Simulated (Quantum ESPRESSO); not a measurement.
Entries from a set of simulations; values are calculated unless marked as measured.

```
CdS (Hawleyite): converging a phonon run
1.0
    -2.87982    0.00000    2.87982
     0.00000    2.87982    2.87982
    -2.87982    2.87982    0.00000
Cd S
1 1
Direct
  0.00000 0.00000 0.00000
  0.25000 0.25000 0.25000
# method: DFT LDA, scalar-relativistic, plane waves, PseudoDojo norm-conserving pseudopotentials
# program: Quantum ESPRESSO 7.5
# settings of one run: cutoff 112 Ry, 8×8×8 k-mesh, fixed occupations, response threshold 1.00e-18, field response on, q point (0, 0, 0)
# notes: The field response is not converged in its k mesh. ε∞, the Born charges and what follows from them are probably not converged in the k mesh. These are harmonic frequencies at zero temperature: anharmonic shifts and linewidths and thermal expansion are left out.
# space group after relaxation: F-43m
# volume per atom: 23.9 Å³
# gap on the k-mesh: 0.942 eV
# highest optical zone-centre mode (no LO-TO term): 243.9 cm⁻¹
# highest mode moved by the LO-TO term (probably not converged in the k mesh): 292.1 cm⁻¹
# mean high-frequency dielectric constant (probably not converged in the k mesh): 7.56
# largest Born charge in size (third of the trace) (probably not converged in the k mesh): 2.19 e
# mean static dielectric constant (probably not converged in the k mesh): 10.8
# imaginary optical modes at the zone centre (no q mesh in this session): none
# shift between the two tightest values of k divisions: 0.0100 cm⁻¹
```

Wall times in the study that this comes from, which may hold more runs than are used here (LDA, CdS, 2 atoms), on shared hosts:

| program | run | k-mesh | cutoff | hardware | runs | wall time |
| --- | --- | --- | --- | --- | --- | --- |
| Quantum ESPRESSO's pw.x | SCF | 6×6×6 | 112 Ry | 8 MPI ranks of Arm Neoverse V2 | 2 | 4.7 to 5.6 s each |
| Quantum ESPRESSO's pw.x | cell relaxation | 8×8×8 | 134 Ry | 8 MPI ranks of Arm Neoverse V2 | 1 | 48 s |
| Quantum ESPRESSO's pw.x | SCF | 8×8×8 | 112 Ry | 8 MPI ranks of Arm Neoverse V2 | 1 | 9.7 s |
| Quantum ESPRESSO's ph.x | phonons by linear response | 8×8×8 | 112 Ry | 8 MPI ranks of Arm Neoverse V2 | 2 | 4.4 min each |
| Quantum ESPRESSO's dynmat.x | zone-centre modes, IR and Raman | 8×8×8 | 112 Ry | 1 thread of Arm Neoverse V2 | 2 | 0.47 s each |
| Quantum ESPRESSO's pw.x | SCF | 4×4×4 | 112 Ry | 8 MPI ranks of Arm Neoverse V2 | 1 | 3.4 s |
| Quantum ESPRESSO's ph.x | phonons by linear response (altered settings) | 4×4×4 | 112 Ry | 8 MPI ranks of Arm Neoverse V2 | 1 | 71 s |
| Quantum ESPRESSO's ph.x | phonons by linear response (altered settings) | 6×6×6 | 112 Ry | 8 MPI ranks of Arm Neoverse V2 | 1 | 2.3 min |
| Quantum ESPRESSO's pw.x | SCF | 10×10×10 | 112 Ry | 8 MPI ranks of Arm Neoverse V2 | 1 | 14 s |
| Quantum ESPRESSO's ph.x | phonons by linear response | 10×10×10 | 112 Ry | 8 MPI ranks of Arm Neoverse V2 | 1 | 6.5 min |
| Quantum ESPRESSO's pw.x | SCF | 12×12×12 | 112 Ry | 8 MPI ranks of Arm Neoverse V2 | 1 | 20 s |
| Quantum ESPRESSO's ph.x | phonons by linear response | 12×12×12 | 112 Ry | 8 MPI ranks of Arm Neoverse V2 | 1 | 9.9 min |
| Quantum ESPRESSO's pw.x | SCF | 14×14×14 | 112 Ry | 8 MPI ranks of Arm Neoverse V2 | 1 | 29 s |
| Quantum ESPRESSO's pw.x | SCF | 16×16×16 | 112 Ry | 8 MPI ranks of Arm Neoverse V2 | 1 | 42 s |

Each time is that of one step. Some steps read the files of earlier runs, which need not all be listed here.

[Host names and launcher messages were left out of these logs when they were recorded.]

[Logs are printed without paths, hosts, clocks, repeated set-up lines and the standing remarks that a program may print on its own settings, such as how far it seeks lower states.]

[Hosts, paths, dates, database ids (printed as entryN), source tags and the programs' standing remarks are cut or masked in the printed files.]
